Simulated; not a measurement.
# Effective band structure of EuZnGe, part 2 of 3

Wanted: the spectral function A(k,E) of EuZnGe along the parent's path. Spin–orbit coupling is left out of the bands unless a step names it.

DFT, LDA+U, plane-wave PAW, default files, scalar-relativistic (the session's first sound run).

So far: Starting point; Unfolding onto the small cell.

## Step 2: Unfolding onto the small cell (continued)

The DOS has structure finer than the step of the table below, so its rows give means over 1 eV, whole bins alone (the curve runs from -25.3 to 0.925 eV). Peaks (eV: height): total -23.8: 200, -19.1: 34.4, -7.3: 88.8, -1.9: 74.9; Zn 3d -7.3: 87.9; Eu 4f -1.9: 72.1; Ge 4p -7.4: 1.16, -4.8: 1.03, -2.0: 2.36, -0.8: 4.13; Eu 5d -8.7: 1.10, -4.9: 0.535, -0.8: 1.81, 0.6: 2.65.

* holds the states left over by the projection beside any projected weight of its own, shared among the starred shells. Table of DOS by E, zero at the Fermi level; means over each step; 7 of 12 lines; values in states/eV/cell:

| E (eV) | total | Zn 3d | Eu 4f | Ge 4p | Eu 5d | Ge 4s | Zn 4s |
| --- | --- | --- | --- | --- | --- | --- | --- |
| -24 | 20.0 | 0.00237 | 2.7e-4 | 1.9e-4 | 0.00400 | 1.4e-4 | 0.00238 |
| -23 | 0 | 0 | 0 | 0 | 0 | 0 | 0 |
| -22 | 0 | 0 | 0 | 0 | 0 | 0 | 0 |
| -21 | 0 | 0 | 0 | 0 | 0 | 0 | 0 |
| -20 | 0 | 0 | 0 | 0 | 0 | 0 | 0 |
| -19 | 6.00 | 0.00246 | 4.0e-4 | 0.0535 | 0.0206 | 0.00872 | 0.0132 |
| -18 | 0 | 0 | 0 | 0 | 0 | 0 | 0 |
| -17 | 6.00 | 0.00420 | 3.1e-4 | 0.0759 | 0.0285 | 0.0161 | 0.0204 |
| -16 | 0 | 0 | 0 | 0 | 0 | 0 | 0 |
| -15 | 0 | 0 | 0 | 0 | 0 | 0 | 0 |
| -14 | 0 | 0 | 0 | 0 | 0 | 0 | 0 |
| -13 | 0 | 0 | 0 | 0 | 0 | 0 | 0 |
| -12 | 0 | 0 | 0 | 0 | 0 | 0 | 0 |
| -11 | 0 | 0 | 0 | 0 | 0 | 0 | 0 |
| -10 | 0.145 | 0.00881 | 9.2e-5 | 0.00117 | 0.00283 | 0.0620 | 0.0279 |
| -9 | 3.49 | 0.750 | 0.00897 | 0.0326 | 0.389 | 1.74 | 0.311 |
| -8 | 0.794 | 0.527 | 0.00155 | 0.0156 | 0.0392 | 0.192 | 0.00946 |
| -7 | 19.6 | 18.3 | 0.00985 | 0.233 | 0.218 | 0.451 | 0.156 |
| -6 | 0.0166 | 0.0106 | 0 | 1.2e-4 | 0.00136 | 0.00404 | 2.2e-4 |
| -5 | 1.53 | 0.0353 | 0.0213 | 0.578 | 0.295 | 0.0755 | 0.452 |
| -4 | 1.29 | 0.0412 | 0.0364 | 0.490 | 0.213 | 0.141 | 0.299 |
| -3 | 1.53 | 0.0291 | 0.159 | 0.675 | 0.231 | 0.107 | 0.115 |
| -2 | 15.9 | 0.0431 | 13.2 | 1.65 | 0.520 | 0.0767 | 0.0939 |
| -1 | 4.92 | 0.0641 | 0.508 | 2.78 | 1.10 | 0.0517 | 0.0616 |
| 0 | 1.79 | 0.0201 | 0.0399 | 0.561 | 0.940 | 0.00993 | 0.0190 |

This run's widths, added to any smearing of the DOS itself: Gaussian 0.6 eV, Lorentzian 0.1 eV plus 0.08 an eV of depth. Table of intensity by binding energy, zero at the Fermi level; values in % of the maximum within 13 eV:

| binding energy (eV) | 21.2 eV | 100 eV | 1486.7 eV | 5414.7 eV | 5950 eV |
| --- | --- | --- | --- | --- | --- |
| -1 | 1.72 | 0.804 | 0.788 | 1.45 | 1.57 |
| 0 | 19.2 | 1.99 | 2.75 | 6.67 | 7.23 |
| 1 | 78.3 | 11.6 | 15.1 | 30.5 | 32.7 |
| 2 | 81.3 | 92.8 | 92.8 | 93.3 | 93.4 |
| 3 | 22.1 | 6.20 | 7.02 | 14.4 | 15.6 |
| 4 | 18.1 | 3.12 | 3.65 | 12.0 | 13.5 |
| 5 | 20.4 | 3.95 | 3.81 | 12.3 | 13.8 |
| 6 | 15.5 | 10.6 | 6.12 | 10.3 | 11.0 |
| 7 | 83.8 | 68.9 | 36.3 | 45.5 | 47.0 |
| 8 | 40.5 | 31.1 | 17.2 | 27.9 | 29.8 |
| 9 | 19.2 | 8.47 | 6.98 | 27.8 | 31.9 |
| 10 | 4.91 | 2.87 | 2.36 | 9.09 | 10.4 |
| 11 | 2.05 | 1.55 | 1.35 | 5.32 | 6.09 |
| 12 | - | 1.12 | 1.17 | 5.52 | 6.38 |
| 13 | - | 0.958 | 1.28 | 7.22 | 8.39 |
| 14 | - | 0.944 | 1.68 | 11.2 | 13.1 |
| 15 | - | 1.08 | 2.79 | 21.8 | 25.5 |
| 16 | - | 1.60 | 6.84 | 60.8 | 71.5 |
| 17 | - | 2.50 | 13.7 | 127 | 149 |
| 18 | - | 2.35 | 9.58 | 83.9 | 98.6 |
| 19 | - | 3.26 | 13.4 | 117 | 138 |
| 20 | - | 3.72 | 8.75 | 63.3 | 74.1 |
| 21 | - | 5.57 | 6.82 | 27.2 | 31.1 |
| 22 | - | 11.3 | 10.8 | 21.4 | 23.3 |
| 23 | - | 28.5 | 25.1 | 33.0 | 34.1 |
| 24 | - | 40.4 | 35.2 | 41.9 | 42.6 |
| 25 | - | 18.4 | 16.2 | 20.2 | 20.8 |

Maxima picked by a test of local sharpness, so broad peaks and shoulders can be missing; peaks within 0.45 eV of a curve's cut are left out. Valence peaks, by row:

| photon energy (eV) | binding energy (eV) | height (% of the maximum within 13 eV) | main shell | its share (%) |
| --- | --- | --- | --- | --- |
| 21.2 | 7.3 | 100 | Zn 3d | 91.73 |
| 21.2 | 4.7 | 22.97 | Eu 5d | 57.98 |
| 21.2 | 1.85 | 87.5 | Eu 4f | 49.88 |
| 21.2 | 0.8 | 82.09 | Eu 5d | 60.2 |
| 100 | 23.75 | 42.07 | Ge 3d | 99.71 |
| 100 | 7.3 | 84.37 | Zn 3d | 99.37 |
| 100 | 1.9 | 100 | Eu 4f | 98.76 |
| 1487 | 23.75 | 36.71 | Ge 3d | 98.54 |
| 1487 | 19.1 | 13.53 | Eu 5p | 86.43 |
| 1487 | 16.95 | 13.76 | Eu 5p | 92.64 |
| 1487 | 7.3 | 43.91 | Zn 3d | 96.35 |
| 1487 | 1.9 | 100 | Eu 4f | 96.53 |
| 5415 | 23.75 | 43.87 | Ge 3d | 88.81 |
| 5415 | 19.05 | 118 | Eu 5p | 98.1 |
| 5415 | 16.95 | 127.6 | Eu 5p | 98.78 |
| 5415 | 8.7 | 31.23 | Ge 4s | 63.72 |
| 5415 | 7.25 | 51.85 | Zn 3d | 80.11 |
| 5415 | 4.6 | 14.19 | Zn 4s | 28.97 |
| 5415 | 1.85 | 100 | Eu 4f | 84.29 |
| 5950 | 23.75 | 44.66 | Ge 3d | 87.07 |
| 5950 | 19.05 | 138.7 | Eu 5p | 98.35 |
| 5950 | 16.95 | 150.1 | Eu 5p | 98.91 |
| 5950 | 8.7 | 35.63 | Ge 4s | 65.93 |
| 5950 | 7.25 | 53.14 | Zn 3d | 77.48 |
| 5950 | 4.6 | 15.99 | Zn 4s | 30.27 |
| 5950 | 1.85 | 100 | Eu 4f | 82.42 |

The intensity has structure finer than the step of the table below, so its rows give means over 2 eV, whole bins alone (the curve runs from -25.3 to 1.43 eV). Peaks (eV: height): Ge K-beta valence -1.2: 100.0; Ge K-beta valence, E along x -1.6: 88.6; Ge K-beta valence, E along y -1.6: 88.6; Ge K-beta valence, E along z -0.9: 131; Ge L3-N1 -8.8: 99.9.

Shapes are the site's partial DOS without matrix elements, which overweights lines from ligand s bands. Table of intensity by emission energy less the core level's binding energy, zero at the Fermi level; means over each step; values in % of the unpolarised maximum:

| emission energy less the core level's binding energy (eV) | Ge K-beta valence | Ge K-beta valence, E along x | Ge K-beta valence, E along y | Ge K-beta valence, E along z | Ge L3-N1 | Zn L-alpha |
| --- | --- | --- | --- | --- | --- | --- |
| -24 | 0.561 | 0.562 | 0.562 | 0.559 | 0.389 | 0.171 |
| -22 | 0.837 | 0.820 | 0.820 | 0.869 | 0.546 | 0.217 |
| -20 | 1.50 | 1.43 | 1.43 | 1.65 | 0.929 | 0.293 |
| -18 | 2.16 | 2.05 | 2.05 | 2.39 | 1.47 | 0.417 |
| -16 | 2.12 | 2.08 | 2.08 | 2.21 | 1.91 | 0.626 |
| -14 | 1.89 | 1.99 | 1.99 | 1.70 | 2.94 | 1.06 |
| -12 | 2.53 | 2.80 | 2.80 | 2.00 | 7.61 | 2.23 |
| -10 | 4.60 | 5.34 | 5.34 | 3.11 | 44.4 | 7.96 |
| -8 | 10.2 | 12.3 | 12.3 | 6.00 | 69.4 | 58.1 |
| -6 | 21.0 | 26.2 | 26.2 | 10.4 | 26.3 | 33.2 |
| -4 | 45.3 | 52.8 | 52.8 | 30.3 | 17.0 | 4.86 |
| -2 | 85.5 | 81.5 | 81.5 | 93.4 | 11.5 | 2.10 |
| 0 | 62.8 | 50.9 | 50.9 | 86.3 | 3.97 | 1.13 |

Shapes are the site's partial DOS without matrix elements, which overweights lines from ligand s bands. Emission peaks, by row:

| line | energy (eV) | height (%) |
| --- | --- | --- |
| Ge K-beta valence | -1.15 | 100 |
| Ge K-beta valence, E along x | -1.55 | 88.6 |
| Ge K-beta valence, E along y | -1.55 | 88.6 |
| Ge K-beta valence, E along z | -0.9 | 131.4 |
| Ge L3-N1 | -8.75 | 100 |
| Ge L3-N1 | -4.25 | 18 |
| Zn L-alpha | -7.3 | 100 |

The spectra weight each projected shell by its atomic cross section (Dirac–Hartree–Slater) and angular factor, for unpolarised light with the analyser at 45° from the beam. Broadening, on top of any smearing of the DOS itself: a Gaussian of 0.6 eV and a Lorentzian of 0.1 eV plus 0.08 times the binding energy (full widths), Fermi edge at 20 K. Curves are cut 10 eV under the photon energy, above any shell that the free atom's threshold puts out of reach, or at the lower edge of the window: 11.2 eV at 21.2 eV, 25.3 eV at 100 eV, 25.3 eV at 1486.7 eV, 25.3 eV at 5414.7 eV and 25.3 eV at 5950 eV. A star in tables and legends marks shells that hold the states left over by the projection (0.5 % of the filled ones), a stand-in for orbitals that the files don't project on. Dipole terms alone, which is rough above 3 keV; no background, satellites or final-state effects.

How the area divides among the shells (%):

| shell | 21.2 eV | 100 eV | 1486.7 eV | 5414.7 eV | 5950 eV |
| --- | --- | --- | --- | --- | --- |
| Eu 5p | 0.0 | 1.6 | 15.8 | 58.0 | 61.1 |
| Eu 5d | 35.6 | 0.1 | 1.5 | 2.3 | 2.2 |
| Eu 4f | 10.6 | 26.6 | 27.4 | 8.9 | 7.8 |
| Ge 4s | 0.0 | 0.3 | 1.6 | 5.6 | 5.9 |
| Ge 4p | 17.7 | 0.3 | 2.0 | 3.3 | 3.3 |
| Ge 3d | 0.0 | 35.1 | 31.9 | 12.8 | 11.4 |
| Zn 4s | 0.1 | 0.1 | 0.5 | 1.5 | 1.6 |
| Zn 3d | 35.6 | 36.0 | 19.1 | 7.0 | 6.2 |

States with weight above 0.08 nearest the zero at Γ of the zone, within the window kept, -9.0 to 1.2 eV (levels that the program groups as degenerate share a row):

| E (eV) | weight, total | spin |
| --- | --- | --- |
| -1.81 | 1.00 | up |
| -0.46 | 1.90 | up |
| -0.29 | 1.89 | down |
| -0.11 | 0.93 | down |
| 0.06 | 0.95 | up |
| 0.30 | 0.95 | up |
| 0.71 | 0.13 | down |
| 0.75 | 0.89 | down |
| 1.01 | 0.13 | up |
| 1.10 | 0.91 | down |

States with weight above 0.08 nearest the zero at K of the zone, within the window kept, -9.0 to 1.2 eV (levels that the program groups as degenerate share a row):

| E (eV) | weight, total | spin |
| --- | --- | --- |
| -1.82 | 0.84 | up |
| -1.81 | 0.97 | up |
| -1.81 | 0.16 | up |
| -0.90 | 0.12 | up |
| -0.90 | 0.12 | up |
| -0.67 | 0.31 | down |
| 0.82 | 0.89 | up |
| 0.82 | 0.89 | up |
| 1.12 | 0.84 | down |
| 1.12 | 0.84 | down |

States with weight above 0.08 nearest the zero at A of the zone, within the window kept, -9.0 to 1.2 eV (levels that the program groups as degenerate share a row):

| E (eV) | weight, total | spin |
| --- | --- | --- |
| -2.00 | 0.91 | up |
| -1.92 | 1.00 | up |
| -1.82 | 1.97 | up |
| -1.81 | 1.00 | up |
| -0.46 | 0.10 | up |
| -0.29 | 0.11 | down |
| 0.71 | 1.87 | down |
| 0.75 | 0.11 | down |
| 1.01 | 1.87 | up |
| 1.10 | 0.09 | down |

The DOS rests on a finite mesh, so a small value at the Fermi level is uncertain. At the Fermi level the DOS is 1.10 states/eV a cell, and on the broadened curves Eu 5d holds 54 % of the total there.

## Step 3: With PBEsol

This step: DFT, PBEsol+U, plane-wave PAW, default files, scalar-relativistic.

The run is repeated with PBEsol on the same cell, to see how much the levels hang on the functional.

input.yaml

```yaml
crystal:
  lattice:
    - [4.2801082499, 0.0, 0.0]
    - [-2.140054125, 3.7066824754, 0.0]
    - [0.0, 0.0, 8.66232078]
  atoms:
    - { symbol: Eu, position: [0.0, 0.0, 0.0], spin: 7.0 }
    - { symbol: Eu, position: [0.0, 0.0, 0.5], spin: 7.0 }
    - { symbol: Ge, position: [0.3333333333, 0.6666666667, 0.75] }
    - { symbol: Ge, position: [0.6666666667, 0.3333333333, 0.25] }
    - { symbol: Zn, position: [0.3333333333, 0.6666666667, 0.25] }
    - { symbol: Zn, position: [0.6666666667, 0.3333333333, 0.75] }
magnetization:
  spin_polarized: true
kpoints:
  mp_grid: { grid: [12, 12, 4] }
scf:
  occupations: { method: fermi_dirac, width: 0.05 }
  n_extra_bands: 10
hamiltonian:
  xc: pbesol
  pseudopotentials: { kind: paw }
  hubbard: [{ species: Eu, l: f, u_eff: 6 }]
output:
  forces: true
  stress: true
  eigenstates:
    kpoints:
      - [0.0, 0.0, 0.0]
      - [0.05, 0.0, 0.0]
      - [0.1, 0.0, 0.0]
      - [0.15, 0.0, 0.0]
      - [0.2, 0.0, 0.0]
      - [0.25, 0.0, 0.0]
      # [... 29 more points ...]
      - [0.0, 0.0, -0.2]
      - [0.0, 0.0, -0.1]
    e_range: [-9.0, 4.0]
    unfold: { supercell_matrix: [[1, 0, 0], [0, 1, 0], [0, 0, 2]] }
```

Run with:

```sh
$ dft run input.yaml --threads 4 --pin off --max-ram 10240MiB --backend cpu --events-out ev --progress --plain --runs-dir out
```

Numbers of over 12 decimals in the logs are rounded to 6 here.

The log of the run:

```text
[...]
Crystal: 6 atoms, lattice volume = 137.428 Å³
Basis set: ecut = 420 eV, 2663 PW (Γ), exchange–correlation on 60×60×120 points (8 copies of the dense FFT grid, shifted against one another)
Bands: 61, of which v1, the nominal top of the filled ones, is band 43 counted from 1 (42 counted from 0)
Symmetry: 24 space group operations
[...]
k-points: 57 of 576
[...]
SCF iter   1: F=—  HF=-32397.540945 eV  |F-HF|=—  |Δ(HF+E_count)|=         —  Δρ=4.80e-2 (↑4.80e-2 ↓3.09e-2)  dr2=4.09e0  dr2_m=1.00e0  M=14.066 μB ∫|m|=14.239 μB  β_m=0.30  ethr=3.10e-3  ⟨swp⟩=6.1  Hψ=27032  notcnv=0  defer=193
[...]
SCF iter  10: F=—  HF=-32400.598841 eV  |F-HF|=—  |Δ(HF+E_count)|=   4.49e-4  Δρ=1.93e-4 (↑1.93e-4 ↓4.46e-5)  dr2=6.76e-5  dr2_m=1.23e-5  M=14.113 μB ∫|m|=14.379 μB  β_m=0.88  ethr=7.89e-7  ⟨swp⟩=2.6  Hψ=13588  notcnv=0
Bands: 53, of which v1, the nominal top of the filled ones, is band 43 counted from 1 (42 counted from 0)
[...]
SCF iter   7: F=-32400.598885 eV  HF=-32400.598885 eV  |F-HF|=2.96e-8  |Δ(HF+E_count)|=   7.31e-7  Δρ=3.03e-6 (↑3.03e-6 ↓2.77e-6)  dr2=7.02e-8  dr2_m=2.69e-9  M=14.113 μB ∫|m|=14.381 μB  ethr=1.16e-10  ⟨swp⟩=7.2  Hψ=32795  notcnv=0
SCF 1 converged in 7 iterations: F = -32400.598885 eV  dr2 = 7.02e-8
[...]
NSCF: frozen V_eff on 37 k-points
SCF converged after 17 iterations (10 of them in the search for the orbital order of the open f shells)
Magnetization: 14.1131 μB (50.0565 up, 35.9435 down)
Absolute magnetization: 14.3831 μB (∫|ρ↑−ρ↓|, with the PAW one-centre terms)
[...]
Per-site moments (μB) at R_I (Å): [(6.916419, 1.355374), (6.916419, 1.355374), (-0.038419, 1.019338), (-0.038419, 1.019338), (-0.000884956, 1.019338), (-0.000884956, 1.019338)]
Free energy (F): -32400.598885 eV
[...]
Internal energy: -32400.588084 eV  (E = F + TS)
E sigma→0 (E₀):  -32400.593484 eV
Entropy (-TS):   -0.010801 eV (-1.800 meV/atom)
Fermi energy:    10.454867 eV
[...]
--- Stress (GPa, compression-positive) ---
       -0.047466       0.000000       0.000000
        0.000000      -0.047466       0.000000
        0.000000       0.000000      -0.824823
  P = ⅓ Tr σ = -0.3066 GPa (-3.066 kbar)
--- Band table (eV; the first three rows and the last of 114) ---
  k-point 0 ↑: bands = [... 39 lower, 8.6268, 8.6268, 8.6665, 8.6665, 8.6808, 8.6816, 10.0071, 10.0071, ... 6 higher]
  k-point 1 ↑: bands = [... 39 lower, 8.5912, 8.5943, 8.6520, 8.6520, 8.6809, 8.6815, 9.3973, 10.1558, ... 6 higher]
  k-point 2 ↑: bands = [... 39 lower, 8.6191, 8.6191, 8.6191, 8.6812, 8.6812, 8.7334, 8.7334, 10.5561, ... 6 higher]
  k-point 56 ↓: bands = [... 39 lower, 15.0802, 15.0912, 15.0912, 15.5486, 15.5486, 16.1735, 16.1735, 16.3749, ... 6 higher]
Occupation matrices written to <dir>
```

It took 60 s on 4 threads of Arm Neoverse V2, shared host; peak memory 1.1 GiB.

This step gave:

```yaml
free_energy: -32400.5989 eV
energy_at_zero_smearing: -32400.5935 eV
smearing_term_ts: 0.01080 eV
fermi_energy: 10.45 eV
absolute_magnetization: 14.38 μB
site_moments: 6.916, 6.916, -0.03842, -0.03842, -8.85e-4, -8.85e-4 μB
pressure: -0.3066 GPa
```

A(k,E), total, spin up over k along the path and E. Zero: Fermi level.

Ten even steps from '_' (0.0 eV⁻¹) to '@' (11.0 eV⁻¹), each cell a mean:
```
____________________________________________________________
______________________..__________________________....______
______________..____..______________________..______________
..____________..______________..::..........________________
____..__________....____....__________::::..________________
::..__....__....____________::::__..::______________________
::::::::..::____________....::::--::________..______________
__..____..__..__________......__..__________....__......::::
............::::....::::::::......::..........::--------::::
@@%%%%@@%%%%%%%%@@@@%%%%%%%%@@@@@@%%%%@@@@@@%%%%%%@@@@@@@@@@
____..______....______..__..______....______......________..
____________________..______________..________::____________
________________....__________________..____..______________
______________________..____________________________________
____________________..______________________________....____
______________....__________________________________________
____________________________________________________________
________________....______________________________________..
::::::::::::::::....::::::::::::::::::::::::::::::::::::::..
++++++++================++++++++++++++++++++++++============
____________________________________________________________
________..............____________________________..........
```
Columns: k along the path (Å⁻¹) from 0 to 4.38 (not evenly spaced); rows upwards: E (eV) from -8.7 to 3.13.

Peaks of A(k,E) at the labelled points: for each region the eleven nearest the zero at most, each over 6 % of that point's highest, and the highest may be left out; weight and spread sum the levels within three half widths or 0.3 eV, so near peaks share levels. Peaks of the spectral function, the first 40 of 62 rows:

| point | weight on | E (eV) | A (1/eV) | weight near the peak | rms spread of levels (eV) |
| --- | --- | --- | --- | --- | --- |
| Γ | total | -7.34 | 19.17 | 9.048 | 0.09 |
| Γ | total | -7.18 | 22.03 | 9.923 | 0.125 |
| Γ | total | -2.02 | 10.83 | 6.994 | 0.096 |
| Γ | total | -1.84 | 17.79 | 6.994 | 0.096 |
| Γ | total | -0.44 | 9.442 | 3.791 | 0.085 |
| Γ | total | -0.28 | 10.08 | 4.722 | 0.122 |
| Γ | total | 0.06 | 5.518 | 2.835 | 0.165 |
| Γ | total | 0.28 | 4.844 | 1.904 | 0.107 |
| Γ | total | 0.82 | 4.338 | 1.172 | 0.08 |
| Γ | total | 1.22 | 4.688 | 2.204 | 0.118 |
| Γ | total | 1.4 | 5.443 | 2.33 | 0.121 |
| M | total | -6.62 | 5.741 | 2.169 | 0.081 |
| M | total | -5.44 | 3.671 | 1.401 | 0.068 |
| M | total | -5.32 | 3.681 | 1.401 | 0.068 |
| M | total | -2.16 | 5.502 | 3.998 | 0.12 |
| M | total | -1.8 | 16.14 | 6.035 | 0.067 |
| M | total | -1.16 | 1.865 | 1.405 | 0.174 |
| M | total | -0.92 | 4.655 | 1.3 | 0.111 |
| M | total | -0.58 | 4.665 | 1.08 | 0.061 |
| M | total | -0.16 | 6.865 | 1.805 | 0.029 |
| M | total | 0.26 | 5.79 | 1.74 | 0.043 |
| K | total | -7.22 | 29.3 | 8.003 | 0.026 |
| K | total | -6.5 | 7.89 | 1.934 | 0.011 |
| K | total | -5 | 5.025 | 2.084 | 0.083 |
| K | total | -4.84 | 5.082 | 2.084 | 0.083 |
| K | total | -3.64 | 4.41 | 1.981 | 0.123 |
| K | total | -3.4 | 4.399 | 1.981 | 0.123 |
| K | total | -1.84 | 22.95 | 6.993 | 0.041 |
| K | total | 0.82 | 7.466 | 1.784 | 0 |
| K | total | 1.16 | 7.091 | 1.674 | 0 |
| K | total | 2.9 | 4.024 | 0.945 | 0 |
| A | total | -7.18 | 21.8 | 10.08 | 0.132 |
| A | total | -3.94 | 4.278 | 0.991 | 0 |
| A | total | -3.64 | 4.284 | 1.98 | 0.15 |
| A | total | -1.98 | 14.06 | 7.006 | 0.101 |
| A | total | -1.8 | 14.94 | 7.006 | 0.101 |
| A | total | 0.7 | 8.112 | 1.956 | 0.022 |
| A | total | 1.02 | 8.134 | 2.043 | 0.058 |
| A | total | 1.44 | 4.556 | 1.67 | 0.094 |
| A | total | 1.56 | 4.213 | 1.584 | 0.072 |

Levels are drawn here with a half width of 0.08 eV, so heights of A(k,E) don't compare between steps with other widths.

(Continued in part 3 of 3.)

[Logs are printed without paths, hosts, clocks, repeated set-up lines and the standing remarks that a program may print on its own settings, such as how far it seeks lower states.]

[Hosts, paths, dates, database ids (printed as entryN), source tags and the programs' standing remarks are cut or masked in the printed files.]

[Maps of the electrostatic potential energy from the program leave out the sawtooth potential of an applied field or a dipole correction, so their vacuum need not be flat; work functions include it.]
